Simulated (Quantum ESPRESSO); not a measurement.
Two runs for the O K edge of atom 7 in K4Br2O (I4/mmm). Run A: Quantum ESPRESSO XSpectra, LDA, full core hole (charged cell), 14-atom cell with 7.3 Å between holes, 4×3×4 k points, dipole transitions, Lorentzian half width 0.4 eV. Run B differs in one choice.

Energy from the lowest empty level; intensity scaled to a mean of 1 over the first 20 eV:

```csv
E (eV),A,B
-2.0,0.04,0.04
-1.4,0.05,0.05
-0.8,0.06,0.06
-0.2,0.08,0.08
0.4,0.13,0.13
1.0,0.22,0.21
1.6,0.37,0.40
2.2,0.68,0.79
2.8,1.17,1.23
3.4,1.44,1.32
4.0,1.31,1.28
4.6,1.18,1.17
5.2,1.21,1.06
5.8,1.47,1.35
6.4,1.94,2.24
7.0,1.71,2.73
7.6,1.79,1.82
8.2,1.51,0.81
8.8,0.82,0.60
9.4,0.86,0.70
10.0,1.12,0.71
10.6,1.09,0.78
11.2,0.95,0.85
11.8,0.88,0.90
12.4,0.95,1.03
13.0,0.96,1.19
13.6,1.08,1.33
14.2,1.18,1.26
14.8,0.91,0.80
15.4,0.76,0.71
16.0,0.79,0.85
16.6,0.84,0.73
17.2,0.70,0.69
17.8,0.72,0.74
18.4,0.75,0.81
19.0,0.88,0.93
19.6,0.85,0.94
20.2,0.92,0.97
20.8,1.10,1.19
21.4,1.27,1.18
22.0,1.21,1.06
22.6,1.09,0.95
23.2,1.05,0.92
23.8,0.94,0.97
24.4,0.86,0.83
25.0,0.94,0.84
25.6,0.98,0.89
26.2,0.94,0.92
26.8,0.96,0.96
27.4,0.93,0.97
28.0,0.96,0.98
28.6,0.91,1.01
29.2,0.92,0.92
29.8,0.89,0.87
30.4,0.78,0.79
31.0,0.78,0.80
31.6,0.83,0.76
```

What was changed?
a) the volume of the cell
b) the radius of the reconstruction
c) the plane-wave cutoff
d) the size of the supercell

(d): run B changes the supercell atoms from 14 to 7, and the k mesh follows the cell. Against the first run the r.m.s. difference is 22 %. The highest intensity below 16 eV goes from 6.6 eV (2.02) to 6.9 eV (2.78). Other settings could leave a like mark; this is the one that was changed.

Measured cost of this study's runs, whether or not they are used above (LDA, K4Br2O, cutoff 50 Ry), all on 4 MPI ranks of Intel Xeon Platinum 8488C (Sapphire Rapids), shared host:

| program | run | atoms | k-mesh | core hole | wall time |
| --- | --- | --- | --- | --- | --- |
| Quantum ESPRESSO's pw.x | SCF | 7 | 7×7×7 | – | 3.1 min |
| Quantum ESPRESSO's pw.x | SCF | 14 | 3×3×3 | FCH | 72 s |
| Quantum ESPRESSO's xspectra.x | absorption spectrum | 14 | 4×3×4 | FCH | 5.2 min |
| Quantum ESPRESSO's pw.x | SCF | 7 | 4×4×4 | FCH | 23 s |
| Quantum ESPRESSO's xspectra.x | absorption spectrum | 7 | 5×5×5 | FCH | 2.7 min |

Each time is that of one step. Some steps read the files of earlier runs, which need not all be listed here.

[Banner, clock and machine lines of the logs are left out without a mark of their own.]

[Logs are printed without paths, hosts, clocks, repeated set-up lines and the standing remarks that a program may print on its own settings, such as how far it seeks lower states.]

[Hosts, paths, dates, database ids (printed as entryN), source tags and the programs' standing remarks are cut or masked in the printed files.]

[Lists of maxima count a maximum above −3 eV only where it reaches 4 % of the highest in the window and stands out from its surroundings by 2 % of it (1.5 % where it reaches 55 %); shoulders and weaker maxima are passed over, and of the rest the first, up to two pre-edge ones and the few strongest are named.]

[This study's Quantum ESPRESSO runs used version 7.5.]
